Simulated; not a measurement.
Records of electronic-structure calculations.

```cif
data_nb
_symmetry_space_group_name_H-M 'Im-3m'
_symmetry_Int_Tables_number 229
_cell_length_a 3.3091
_cell_length_b 3.3091
_cell_length_c 3.3091
_cell_angle_alpha 90.000
_cell_angle_beta 90.000
_cell_angle_gamma 90.000
_cell_volume 36.23
loop_
_atom_site_label
_atom_site_type_symbol
_atom_site_symmetry_multiplicity
_atom_site_Wyckoff_symbol
_atom_site_fract_x
_atom_site_fract_y
_atom_site_fract_z
_atom_site_occupancy
Nb1 Nb 2 a 0.00000 0.00000 0.00000 1
_calc_subject 'Nb (Im-3m): Migdal–Eliashberg transition temperature'
_calc_method 'DFT PBE, scalar-relativistic, plane waves, PAW'
_calc_program 'unnamed code'
_calc_settings_of_one_run 'cutoff 420 eV, 18×18×18 k-mesh, Methfessel-Paxton occupations, smearing width 0.2 eV, 24×24×24 scattering mesh, 6×6×6 q-mesh'
_calc_cost '7 runs, 18 min in all on 4 threads of Arm Neoverse V1, shared host (the runs of this entry)'
_calc_notes 'The program’s warnings: eigensolver not converged. The run’s transport test calls it not converged in the mesh; ρ(300 K) moves by 4 % in the component that moves most. μ* is a typed number, phonons are harmonic, and spin fluctuations are left out; at μ* = 0.13 McMillan’s formula turns 1 % in λ into about 1.1 % in Tc.'
_calc_meshes 'q 6×6×6, k 18×18×18, scattering 24×24×24'
_calc_coupling_constant_lambda '1.39'
_calc_log_mean_phonon_energy_omega_log '12.0 meV'
_calc_allen_dynes_tc_at_mu_star_0p1 '16.5 K'
_calc_allen_dynes_tc_at_mu_star_0p13 '14.8 K'
_calc_anisotropic_eliashberg_tc_at_mu_star_0p1 '17 K'
_calc_anisotropic_eliashberg_tc_at_mu_star_0p13 '14.8 K'
```

[Logs are printed without paths, hosts, clocks, repeated set-up lines and the standing remarks that a program may print on its own settings, such as how far it seeks lower states.]

[Hosts, paths, dates, database ids (printed as entryN), source tags and the programs' standing remarks are cut or masked in the printed files.]
